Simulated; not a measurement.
**Electron–phonon scattering in VSe2 (P-3m1)**

Aim: how strongly do electrons couple to phonons in VSe2 (P-3m1), and what resistivity does that give?

Program: an electronic-structure code. Level of theory: DFT PBEsol, scalar-relativistic, plane waves, PAW; PAW set soft_1. Results are calculated unless marked as measured.

**What experiment says.**

For VSe2, 1T trigonal (single crystal grown by chemical vapour transport, 300 K), “Two Phonon Interactions and Charge Density Wave in Single Crystalline VSe2 Probed by Raman Spectroscopy” (2019, arxiv:1912.05802) gives, by micro-Raman, 532 nm: Raman mode (A1g, undistorted phase) about 206 cm⁻¹ [slight V self-intercalation].

“Signatures of the Kondo effect in VSe2” (2017, pmc:5591204) reports for VSe2, by relaxation calorimetry (several co-aligned crystals with interlayer V ions; possible Kondo enhancement): Sommerfeld coefficient γ (from high-temperature part of zero-field C/T versus T^2 below 10 K) 28.3 ± 0.2 mJ/(mol K²).

## 1. Set-up

The structure is trigonal, space group P-3m1 (No. 164). Conventional cell: a = 3.355 Å, b = 3.355 Å, c = 6.134 Å, α = 90.00°, β = 90.00°, γ = 120.00°. Nearest to V lie 6 Se at 2.47 Å. Se has 3 V at 2.47 Å nearest. Farther neighbours and most contacts between anions are not listed.

## 2. Relaxation

Lattice constant and positions set the bands and the force constants, so the cell is relaxed first.

Input file input.yaml:

```yaml
crystal:
  lattice:
    - [3.355, 0.0, 0.0]
    - [-1.6775, 2.9055152297, 0.0]
    - [0.0, 0.0, 6.134]
  atoms:
    - { symbol: V, position: [0.0, 0.0, 0.0], spin: 0.59 }
    - { symbol: Se, position: [0.3333333333, 0.6666666667, 0.25] }
    - { symbol: Se, position: [0.6666666667, 0.3333333333, 0.75] }
kpoints:
  mp_grid: { grid: [12, 12, 6] }
hamiltonian:
  xc: pbesol
  pseudopotentials: { kind: paw, paw: { folder: soft_1 }, xc_functional: pbe }
scf:
  occupations: { method: gaussian, width: 0.1 }
output:
  forces: true
  stress: true
  eigenvalues: true
  populations: true
  write_density: true
  write_potential: true
  elf: true
  volumetric_format: npy
magnetization:
  spin_polarized: true
relax:
  adjacent_minimum: "off"
  f_tol: 0.005
  max_steps: 80
  cell: { stress_tol: 0.05 }
```

Started as:

```bash
dft run input.yaml --threads 4 --pin off --max-ram 12288MiB --backend cpu --events-out ev --progress --plain --runs-dir out
```

Numbers of over 12 decimals in the logs are rounded to 6 here.

The log of the run:

```text
Engine: dft, aarch64-unknown-linux-gnu
Pseudopotentials: kind: paw
Pseudopotential: V, paw, valence charge 13, recommended cutoff 420 eV (normal), soft_1/V.paw
Pseudopotential: Se, paw, valence charge 16, recommended cutoff 420 eV (normal), soft_1/Se.paw
Functional definition: PBEsol
  exchange = pbesol_x
  correlation = pbesol_c
Crystal: 3 atoms, lattice volume = 59.794 Å³
Basis set: ecut = 420 eV, 1185 PW (Γ), exchange–correlation on 48×48×90 points (8 copies of the dense FFT grid, shifted against one another)
Bands: 28, of which v1, the nominal top of the filled ones, is band 23 counted from 1 (22 counted from 0)
Symmetry: 12 space group operations
Space group: P-3m1 (ITA 164), of the structure as read, at distance tolerance 3.9e-5 Å
Magnetic group: BNS 164.85 (UNI 1315), of the structure as read, at distance tolerance 3.9e-5 Å
k-points: 100 of 864
Non-local potential: V, projectors of the file, l = 0: 3, l = 1: 2, l = 2: 3, l = 3: 1
Non-local potential: Se, projectors of the file, l = 0: 2, l = 1: 2, l = 2: 3, l = 3: 1
PAW form: soft (Blöchl's): semilocal exchange-correlation on the pseudo side does not see the compensation charge
PAW frozen core: V, regenerated for the run's functional, and the local potential with it (the file was generated under x = pbe(κ = 0.804, μ = 0.219515), c = pbe(β = 0.066725))
PAW frozen core: Se, regenerated for the run's functional, and the local potential with it (the file was generated under x = pbe(κ = 0.804, μ = 0.219515), c = pbe(β = 0.066725))
PAW one-centre angular grid: V, 590 points (default); XC on 64 Gauss nodes
PAW one-centre angular grid: Se, 590 points (default); XC on 64 Gauss nodes
Initial density: superposition of atomic densities (chi_scale 0.1, normalization cell, long waves kept (reshape's long-wave potential 0.07 eV rms))
Starting moments: Σ|m| = 0.59 μB on 1 of 3 sites
Initial wavefunctions: pseudopotential atomic-orbital guess
Functional: x = pbesol(κ = 0.804, μ = 0.123457), c = pbesol(β = 0.046)
SCF iter   1: F=—  HF=-13736.400275 eV  |F-HF|=—  |Δ(HF+E_count)|=         —  Δρ=2.72e-2 (↑2.63e-2 ↓2.72e-2)  dr2=5.68e0  dr2_m=6.35e-3  M=0.503 μB ∫|m|=0.611 μB  β_m=0.30  ethr=3.10e-3  ⟨swp⟩=5.5  Hψ=20488  notcnv=0
Mixer restart at iter 1: flushing history
preconditioner: auto → Kerker (q_TF=auto, 2.602 Å⁻¹)  [metal: Δε(μ)=0.008 eV  Ē_g=8.016 eV  σ=0.100 eV  W_gap=0.04  n_scr=22 (ndim 8)  ℏωp=19.8 eV  f_vac=0.018  D(μ)=2.01/eV (n_scr^D=22)]
spin=Collinear: Kerker preconditioning applied to the charge; magnetization (m = ρ↑ − ρ↓) channel mixes plain (no charge-response kernel on spin).
SCF iter   2: F=—  HF=-13736.479391 eV  |F-HF|=—  |Δ(HF+E_count)|=   7.91e-2  Δρ=2.21e-2 (↑2.14e-2 ↓2.21e-2)  dr2=4.38e0  dr2_m=3.48e-3  M=0.498 μB ∫|m|=0.615 μB  β_m=0.46  ethr=3.10e-3  ⟨swp⟩=2.0  Hψ=8070  notcnv=0  defer=170
SCF iter   3: F=—  HF=-13735.869539 eV  |F-HF|=—  |Δ(HF+E_count)|=   6.10e-1  Δρ=8.31e-3 (↑8.31e-3 ↓7.47e-3)  dr2=5.01e-1  dr2_m=2.40e-4  M=0.490 μB ∫|m|=0.629 μB  β_m=0.60  ethr=3.10e-3  ⟨swp⟩=3.0  Hψ=8791  notcnv=0  defer=170
SCF iter   4: F=—  HF=-13735.808885 eV  |F-HF|=—  |Δ(HF+E_count)|=   6.07e-2  Δρ=5.37e-3 (↑5.28e-3 ↓5.37e-3)  dr2=1.28e-1  dr2_m=3.09e-5  M=0.495 μB ∫|m|=0.636 μB  β_m=0.80  ethr=1.11e-3  ⟨swp⟩=2.0  Hψ=8565  notcnv=0  defer=186
SCF iter   5: F=—  HF=-13735.876471 eV  |F-HF|=—  |Δ(HF+E_count)|=         —  Δρ=1.92e-3 (↑1.83e-3 ↓1.92e-3)  dr2=2.57e-2  dr2_m=2.78e-4  M=0.510 μB ∫|m|=0.655 μB  β_m=0.80  ethr=2.85e-4  ⟨swp⟩=2.1  Hψ=8469  notcnv=0  defer=186
Mixer restart at iter 5: flushing history
SCF iter   6: F=—  HF=-13735.875933 eV  |F-HF|=—  |Δ(HF+E_count)|=   5.38e-4  Δρ=1.76e-3 (↑1.76e-3 ↓1.06e-3)  dr2=1.94e-2  dr2_m=2.37e-4  M=0.520 μB ∫|m|=0.671 μB  β_m=0.90  ethr=5.72e-5  ⟨swp⟩=2.0  Hψ=8297  notcnv=0  defer=186
SCF iter   7: F=—  HF=-13735.875310 eV  |F-HF|=—  |Δ(HF+E_count)|=   6.23e-4  Δρ=7.82e-4 (↑7.82e-4 ↓7.74e-4)  dr2=8.26e-3  dr2_m=1.40e-5  M=0.522 μB ∫|m|=0.676 μB  β_m=0.95  ethr=4.30e-5  ⟨swp⟩=2.7  Hψ=8319  notcnv=0  defer=187
SCF iter   8: F=—  HF=-13735.873558 eV  |F-HF|=—  |Δ(HF+E_count)|=   1.75e-3  Δρ=3.99e-4 (↑3.15e-4 ↓3.99e-4)  dr2=4.65e-4  dr2_m=2.08e-6  M=0.531 μB ∫|m|=0.691 μB  β_m=0.97  ethr=1.84e-5  ⟨swp⟩=2.0  Hψ=6888  notcnv=0  defer=189
SCF iter   9: F=—  HF=-13735.874141 eV  |F-HF|=—  |Δ(HF+E_count)|=   5.83e-4  Δρ=3.93e-4 (↑3.93e-4 ↓3.49e-4)  dr2=5.23e-4  dr2_m=3.75e-7  M=0.531 μB ∫|m|=0.692 μB  β_m=0.98  ethr=1.03e-6  ⟨swp⟩=2.0  Hψ=9946  notcnv=0  defer=189
SCF iter  10: F=—  HF=-13735.874119 eV  |F-HF|=—  |Δ(HF+E_count)|=   2.16e-5  Δρ=3.03e-4 (↑3.03e-4 ↓1.72e-4)  dr2=1.60e-4  dr2_m=2.63e-6  M=0.533 μB ∫|m|=0.695 μB  β_m=0.76  ethr=1.03e-6  ⟨swp⟩=2.0  Hψ=9307  notcnv=0  defer=189
SCF iter  11: F=—  HF=-13735.874118 eV  |F-HF|=—  |Δ(HF+E_count)|=   1.10e-6  Δρ=3.73e-5 (↑3.73e-5 ↓2.77e-5)  dr2=2.94e-6  dr2_m=4.62e-8  M=0.533 μB ∫|m|=0.694 μB  β_m=0.88  ethr=3.57e-7  ⟨swp⟩=2.0  Hψ=7826  notcnv=0  defer=189
SCF iter  12: F=—  HF=-13735.874119 eV  |F-HF|=—  |Δ(HF+E_count)|=   6.63e-7  Δρ=1.20e-5 (↑1.20e-5 ↓8.26e-6)  dr2=2.81e-7  dr2_m=9.02e-9  M=0.533 μB ∫|m|=0.694 μB  β_m=0.94  ethr=6.53e-9  ⟨swp⟩=2.2  Hψ=8079  notcnv=0  defer=189
SCF iter  13: F=—  HF=-13735.874119 eV  |F-HF|=—  |Δ(HF+E_count)|=   2.16e-7  Δρ=2.65e-6 (↑2.65e-6 ↓2.24e-6)  dr2=1.82e-8  dr2_m=1.08e-10  M=0.533 μB ∫|m|=0.694 μB  β_m=0.97  ethr=6.24e-10  ⟨swp⟩=2.0  Hψ=7076  notcnv=0  defer=189
SCF iter  14: F=-13735.874119 eV  HF=-13735.874119 eV  |F-HF|=4.18e-9  |Δ(HF+E_count)|=   1.24e-8  Δρ=1.44e-6 (↑1.44e-6 ↓1.17e-6)  dr2=6.18e-9  dr2_m=1.63e-11  M=0.533 μB ∫|m|=0.694 μB  ethr=4.05e-11  ⟨swp⟩=10.8  Hψ=35340  notcnv=0
SCF 1 converged in 14 iterations: F = -13735.874119 eV  dr2 = 6.18e-9
  greatest PAW one-centre occupation: 1.000 electrons in one spin orbital (limit 2), on the Se atom at site 2 (counted from 0), in its partial waves of l = 2
relax step   1: F+E_penalty+E_count = -13735.87411924 eV  Δ(F+E_penalty+E_count) = +0.000e0 eV  max|allowed force component| = 1.290e-1 eV/Å  Δτ_max = 0.0000 Å  P = -1.816 GPa  Ω = 59.794 Å³  (14 SCF iters, dr2 threshold 1.00e-7 eV, accepted)
Crystal: 3 atoms, lattice volume = 54.319 Å³
Basis set: ecut = 420 eV, 1077 PW (Γ), exchange–correlation on 48×48×90 points (8 copies of the dense FFT grid, shifted against one another)
Initial density: handed on by an earlier stage of this run
Starting moments: Σ|m| = 0.59 μB on 1 of 3 sites; this step starts from the density that it was given
Initial wavefunctions: those handed on with the density
[...]
SCF iter  17: F=-13735.905434 eV  HF=-13735.905434 eV  |F-HF|=3.64e-12  |Δ(HF+E_count)|=    0.00e0  Δρ=1.72e-8 (↑1.72e-8 ↓1.56e-8)  dr2=1.03e-12  dr2_m=5.77e-16  M=0.317 μB ∫|m|=0.398 μB  β_m=0.99  ethr=1.00e-12  ⟨swp⟩=3.0  Hψ=20469  notcnv=0
SCF iter  18: F=-13735.905434 eV  HF=-13735.905434 eV  |F-HF|=1.82e-12  |Δ(HF+E_count)|=  1.82e-12  Δρ=1.58e-9 (↑1.42e-9 ↓1.58e-9)  dr2=6.04e-15  dr2_m=1.12e-17  M=0.317 μB ∫|m|=0.398 μB  ethr=1.00e-12  ⟨swp⟩=2.9  Hψ=18247  notcnv=0
SCF 3 converged in 18 iterations: F = -13735.905434 eV  dr2 = 6.04e-15
relax step   3: F+E_penalty+E_count = -13735.90543371 eV  Δ(F+E_penalty+E_count) = -3.131e-2 eV  max|allowed force component| = 1.180e-2 eV/Å  Δτ_max = 0.0296 Å  P = -0.369 GPa  Ω = 57.541 Å³  energy of the carried Pulay correction = +8.004e-4 eV  (18 SCF iters, accepted)
[...]
relax step   4: F+E_penalty+E_count = -13735.90616686 eV  Δ(F+E_penalty+E_count) = -7.331e-4 eV  max|allowed force component| = 5.732e-2 eV/Å  Δτ_max = 0.0010 Å  P = +0.434 GPa  Ω = 57.025 Å³  energy of the carried Pulay correction = +9.884e-4 eV  (10 SCF iters, dr2 threshold 3.00e-7 eV, accepted)
[...]
relax step   5: F+E_penalty+E_count = -13735.90644145 eV  Δ(F+E_penalty+E_count) = -2.746e-4 eV  max|allowed force component| = 4.491e-4 eV/Å  Δτ_max = 0.0012 Å  P = +0.012 GPa  Ω = 57.215 Å³  energy of the carried Pulay correction = +9.188e-4 eV  (10 SCF iters, dr2 threshold 3.00e-7 eV, accepted)
[...]
relax step   6: F+E_penalty+E_count = -13735.90564768 eV  Δ(F+E_penalty+E_count) = +7.938e-4 eV  max|allowed force component| = 2.198e-4 eV/Å  Δτ_max = 0.0000 Å  P = +0.009 GPa  Ω = 57.215 Å³  stress off target by 5.12e-2 GPa  SCF on the basis re-selected at this cell (its energy is not comparable with the rows above)  (11 SCF iters)
[...]
relax step   7: F+E_penalty+E_count = -13735.90564283 eV  Δ(F+E_penalty+E_count) = +4.851e-6 eV  max|allowed force component| = 1.046e-3 eV/Å  Δτ_max = 0.0013 Å  P = +0.000 GPa  Ω = 57.260 Å³  energy of the carried Pulay correction = -1.933e-5 eV  (8 SCF iters, dr2 threshold 6.56e-9 eV, accepted)
iter 1 solved again at ethr=4.41e-8 eV; its pass at ethr=3.10e-3 eV (dr2=1.98e-5 eV) is discarded
SCF iter   1: F=—  HF=-13735.905630 eV  |F-HF|=—  |Δ(HF+E_count)|=         —  Δρ=5.68e-5 (↑5.29e-5 ↓5.68e-5)  dr2=1.44e-7  dr2_m=2.09e-9  M=0.280 μB ∫|m|=0.348 μB  β_m=0.65  ethr=4.41e-8  ⟨swp⟩=3.3  Hψ=35489  notcnv=0
SCF iter   2: F=—  HF=-13735.905657 eV  |F-HF|=—  |Δ(HF+E_count)|=   2.63e-5  Δρ=1.99e-5 (↑1.85e-5 ↓1.99e-5)  dr2=1.89e-8  dr2_m=2.57e-10  M=0.280 μB ∫|m|=0.348 μB  β_m=0.64  ethr=3.19e-10  ⟨swp⟩=2.0  Hψ=7405  notcnv=0
SCF iter   3: F=—  HF=-13735.905660 eV  |F-HF|=—  |Δ(HF+E_count)|=   3.64e-6  Δρ=1.54e-6 (↑1.54e-6 ↓1.38e-6)  dr2=6.10e-9  dr2_m=1.17e-11  M=0.280 μB ∫|m|=0.348 μB  β_m=0.49  ethr=4.19e-11  ⟨swp⟩=2.0  Hψ=7604  notcnv=0
SCF iter   4: F=—  HF=-13735.905660 eV  |F-HF|=—  |Δ(HF+E_count)|=   7.30e-9  Δρ=1.48e-7 (↑1.48e-7 ↓1.45e-7)  dr2=9.04e-11  dr2_m=2.67e-13  M=0.280 μB ∫|m|=0.348 μB  β_m=0.49  ethr=1.36e-11  ⟨swp⟩=2.0  Hψ=7420  notcnv=0
SCF iter   5: F=—  HF=-13735.905662 eV  |F-HF|=—  |Δ(HF+E_count)|=   2.10e-6  Δρ=9.47e-8 (↑8.62e-8 ↓9.47e-8)  dr2=2.11e-11  dr2_m=2.03e-13  M=0.280 μB ∫|m|=0.348 μB  β_m=0.69  ethr=1.00e-12  ⟨swp⟩=2.2  Hψ=7363  notcnv=0
SCF iter   6: F=—  HF=-13735.905662 eV  |F-HF|=—  |Δ(HF+E_count)|=  8.19e-11  Δρ=3.92e-8 (↑1.53e-8 ↓3.92e-8)  dr2=2.04e-12  dr2_m=1.26e-13  M=0.280 μB ∫|m|=0.348 μB  β_m=0.68  ethr=1.00e-12  ⟨swp⟩=1.6  Hψ=5858  notcnv=0
SCF iter   7: F=—  HF=-13735.905662 eV  |F-HF|=—  |Δ(HF+E_count)|=  3.64e-12  Δρ=2.46e-8 (↑7.50e-9 ↓2.46e-8)  dr2=5.63e-13  dr2_m=9.63e-14  M=0.280 μB ∫|m|=0.348 μB  β_m=0.84  ethr=1.00e-12  ⟨swp⟩=1.0  Hψ=5600  notcnv=0
SCF iter   8: F=-13735.905662 eV  HF=-13735.905662 eV  |F-HF|=1.46e-11  |Δ(HF+E_count)|=  3.64e-12  Δρ=5.93e-8 (↑5.67e-8 ↓5.93e-8)  dr2=1.60e-11  dr2_m=1.38e-15  M=0.280 μB ∫|m|=0.348 μB  ethr=1.00e-12  ⟨swp⟩=3.1  Hψ=20893  notcnv=0
SCF 8 converged in 8 iterations: F = -13735.905662 eV  dr2 = 1.60e-11
relax step   8: F+E_penalty+E_count = -13735.90566230 eV  Δ(F+E_penalty+E_count) = -1.948e-5 eV  max|allowed force component| = 1.039e-3 eV/Å  Δτ_max = 0.0000 Å  P = +0.000 GPa  Ω = 57.260 Å³  stress off target by 1.42e-2 GPa  SCF on the basis re-selected at this cell (its energy is not comparable with the rows above)  (8 SCF iters)
basis re-selected at this cell: Δ(F+E_penalty+E_count) = -1.948e-5 eV, ΔP = +0.000 GPa vs the last step (what re-selecting the basis moved, of the pressure what is left beyond the Pulay correction that the steps carried, after the strain that the cell walked since its last selection, with what the two solves' SCF thresholds leave and, on support functions, any second-order correction that the steps lacked; it is no m [...]
SCF converged after 8 iterations
Magnetization: 0.2803 μB (22.6401 up, 22.3599 down)
Absolute magnetization: 0.3482 μB (∫|ρ↑−ρ↓|, with the PAW one-centre terms)
Spin contamination: 0.0041 ħ² per cell (⟨S²⟩ above its minimum at these occupations)
Per-site moments (μB) at R_I (Å): [(0.256908, 1.014094), (-0.00969906, 1.014094), (-0.00969906, 1.014094)]
Free energy (F): -13735.905662 eV
Harris-Foulkes:  -13735.905662 eV  (|F-HF|=1.46e-11)
Internal energy: -13735.894648 eV  (E = F + TS)
E sigma→0 (E₀):  -13735.900155 eV
Entropy (-TS):   -0.011014 eV (-3.671 meV/atom)
Fermi energy:    11.070086 eV
--- Per-component energies (eV) ---
  E_band       = -907.287225
  E_kinetic    = 518.729047
  E_local      = -6417.539259  (includes V_loc(G=0)·N_el)
  E_nonlocal   = -622.411227
  E_hartree    = 3265.997074
  E_xc         = -284.351742
  E_vxc        = -327.072572  (∫ρ·V_xc dr)
  E_paw        = -5271.915529  (= ΣΔE_a)
  E_vpaw       = -590.987788  (= ΣTr[D̂ρ^β])
  E_aug_tail   = 0.000303  (compensation charges beyond the density's cutoff)
  E_ewald      = -4926.569899
  E_core_change = 2.166583  (= ΣΔE_core)
  E_smearing   = -0.011014  (= −TS)
  E_closure    = 0.000000  (closes the sum)
  Σ components = -13735.905662   (vs F -13735.905662, Δ=0.00e0)
--- Forces (eV/Å), atoms counted from 1 ---
  atom   1  V     -0.00000000     0.00000000     0.00000000
  atom   2  Se    -0.00000000     0.00000000    -0.00103860
  atom   3  Se     0.00000000    -0.00000000     0.00103860
  max |Σ_I F_I| component: 5.78e-19 eV/Å
--- Stress (GPa, compression-positive) ---
       -0.006697      -0.000000       0.000000
       -0.000000      -0.006697      -0.000000
        0.000000      -0.000000       0.014210
  P = ⅓ Tr σ = 0.0003 GPa (0.003 kbar)
--- Band table (eV; the first three rows and the last of 200) ---
  k-point 0 ↑: bands = [... 19 lower, 10.5590, 10.6200, 10.8731, 10.8731, 12.1773, 12.1773, 14.4171, 14.4171, ... 1 higher]
  k-point 1 ↑: bands = [... 19 lower, 9.5970, 10.8714, 10.8714, 11.1718, 12.1292, 12.1292, 14.4852, 14.4852, ... 1 higher]
  k-point 2 ↑: bands = [... 19 lower, 8.7617, 10.8680, 10.8680, 11.4200, 12.0388, 12.0388, 14.6168, 14.6168, ... 1 higher]
  k-point 99 ↓: bands = [... 19 lower, 7.2069, 8.4356, 8.4356, 11.8619, 11.8619, 12.1031, 14.1915, 14.1915, ... 1 higher]
--- Relaxed structure (6 steps of the walk, 5 accepted, 2 SCFs on fresh bases) ---
  F+E_penalty+E_count = -13735.90566230 eV   max|allowed force component| = 1.039e-3 eV/Å   (the final SCF, on the basis selected at the relaxed cell)
  cell:  # Å, volume = 57.2596 Å³
    - [3.277161, 0, 0]
    - [-1.638581, 2.838105, -2.1032130973285857e-18]
    - [0, -4.4402139101341834e-18, 6.156332]
  atoms:
    - { symbol: V, position: [0, 0, -1.7675288107034633e-19] }
    - { symbol: Se, position: [0.333333, 0.666667, 0.254968] }
    - { symbol: Se, position: [0.666667, 0.333333, 0.745032] }
--- Löwdin populations: 3 sites ---
  site symbol       q [e]    m [muB]
     0      V     12.4164     0.3147
     1     Se     16.1909    -0.0186
     2     Se     16.1909    -0.0186
  spilling = 0.004484 (of n_electrons = 45.000000)
```

Elapsed: 52 s, on 4 threads of Arm Neoverse V2, shared host; peak memory 0.42 GiB; 3.3 min of CPU time.

Relaxation path:

```
step  energy less that of the first step (eV)  largest force component (eV/Å)  pressure (GPa)  volume (Å³)
   1                                   0.0000                          0.1290           -1.82        59.79
   2                                   0.0155                          0.5441            0.66        54.32
   3                                  -0.0313                          0.0118           -0.37        57.54
   4                                  -0.0320                          0.0573            0.43        57.02
   5                                  -0.0323                          0.0004            0.01        57.22
  6*                                  -0.0315                          0.0002            0.01        57.22
   7                                  -0.0315                          0.0010            0.00        57.26
  8*                                  -0.0315                          0.0010            0.00        57.26
```

Relaxation steps marked * repeat the geometry before them on a plane-wave basis chosen anew for their cell, so energy and pressure can jump there. Relaxation step 2 was tried and not accepted.

Forces are held to the 12 operations that the run works with; a distortion that breaks them can't arise in this run.

```
conventional cell, symmetrised  before  after  change
                         a (Å)   3.355  3.277  -2.3 %
                         b (Å)   3.355  3.277  -2.3 %
                         c (Å)   6.134  6.156  +0.4 %
              volume (Å³/atom)   19.93  19.09  -4.2 %
```

The atoms that moved most (Å, as changes of fractional coordinates times the final cell):

```
atom     dx     dy      dz  length
 Se2  0.000  0.000   0.031   0.031
 Se3  0.000  0.000  -0.031   0.031
```

The relaxed structure:

```xyz
3
Lattice="3.2772 0.0000 0.0000 -1.6386 2.8381 0.0000 0.0000 0.0000 6.1563" Properties=species:S:1:pos:R:3 pbc="T T T"
V     0.0000    0.0000    0.0000
Se    0.0000    1.8921    1.5697
Se    1.6386    0.9460    4.5867
```

Numbers from this step:

* magnetization: 0.2803 μB
* absolute magnetization: 0.3482 μB
* site moments: 0.2569, -0.009699, -0.009699 μB
* pressure: 2.72e-4 GPa
* volume per atom: 19.09 Å³/atom
* metallic on mesh: yes
* gap on the k-mesh: 0 eV

Spin density in the ac plane at fractional y = 0.000, with atoms of V within 0.2 Å of it.

Ten even steps from '0' (0.00 e/Å³) to '9' (0.33 e/Å³), each cell a mean:
```
76421000000001246
43210000000000123
21100000000000011
00000000000000000
00000000000000000
00000000000000000
00000000000000000
00000000000000000
00000000000000000
00000000000000000
00000000000000000
00000000000000000
00000000000000000
00000000000000000
00000000000000000
00000000000000000
00000000000000000
00000000000000000
00000000000000000
00000000000000000
11000000000000001
43210000000000123
75310000000000135
98521000000001258
```
Columns run along a (3.3 Å), rows up along c (6.2 Å). Atoms in or near the plane, at fractional coordinates: V at (0.00, 0.00).

Valence density in the ac plane at fractional y = 0.000, with atoms of V within 0.2 Å of it. It is the smooth field of the valence electrons, not physical close to the nuclei.

Values in e/Å³, 24 rows by 14 columns, each cell a mean:
```
13 10  5  2  0  0  0  0  0  0  1  2  6 10
 6  5  2  1  0  0  0  0  0  0  0  1  3  5
 2  1  1  0  0  0  0  0  0  0  0  0  1  2
 0  0  0  0  0  0  0  0  0  0  0  0  0  0
 0  0  0  0  0  0  1  1  1  0  0  0  0  0
 0  0  0  0  0  0  1  1  1  0  0  0  0  0
 0  0  0  0  0  0  1  1  0  0  0  0  0  0
 0  0  0  0  0  0  0  0  0  0  0  0  0  0
 0  0  0  0  0  0  0  0  0  0  0  0  0  0
 0  0  0  0  0  0  0  0  0  0  0  0  0  0
 0  0  0  0  0  0  0  0  0  0  0  0  0  0
 0  0  0  0  0  0  0  0  0  0  0  0  0  0
 0  0  0  0  0  0  0  0  0  0  0  0  0  0
 0  0  0  0  0  0  0  0  0  0  0  0  0  0
 0  0  0  0  0  0  0  0  0  0  0  0  0  0
 0  0  0  0  0  0  0  0  0  0  0  0  0  0
 0  0  0  0  0  0  0  0  0  0  0  0  0  0
 0  0  0  0  0  0  1  1  1  0  0  0  0  0
 0  0  0  0  0  0  1  1  1  0  0  0  0  0
 0  0  0  0  0  0  0  0  0  0  0  0  0  0
 1  1  1  0  0  0  0  0  0  0  0  0  1  1
 5  4  2  1  0  0  0  0  0  0  0  1  2  4
11  9  4  1  0  0  0  0  0  0  1  2  5  9
16 12  6  2  0  0  0  0  0  0  1  2  7 13
```
Columns run along a (3.3 Å), rows up along c (6.2 Å). Atoms in or near the plane, at fractional coordinates: V at (0.00, 0.00).

[end of part 1 of 5]

[Logs are printed without paths, hosts, clocks, repeated set-up lines and the standing remarks that a program may print on its own settings, such as how far it seeks lower states.]

[Hosts, paths, dates, database ids (printed as entryN), source tags and the programs' standing remarks are cut or masked in the printed files.]
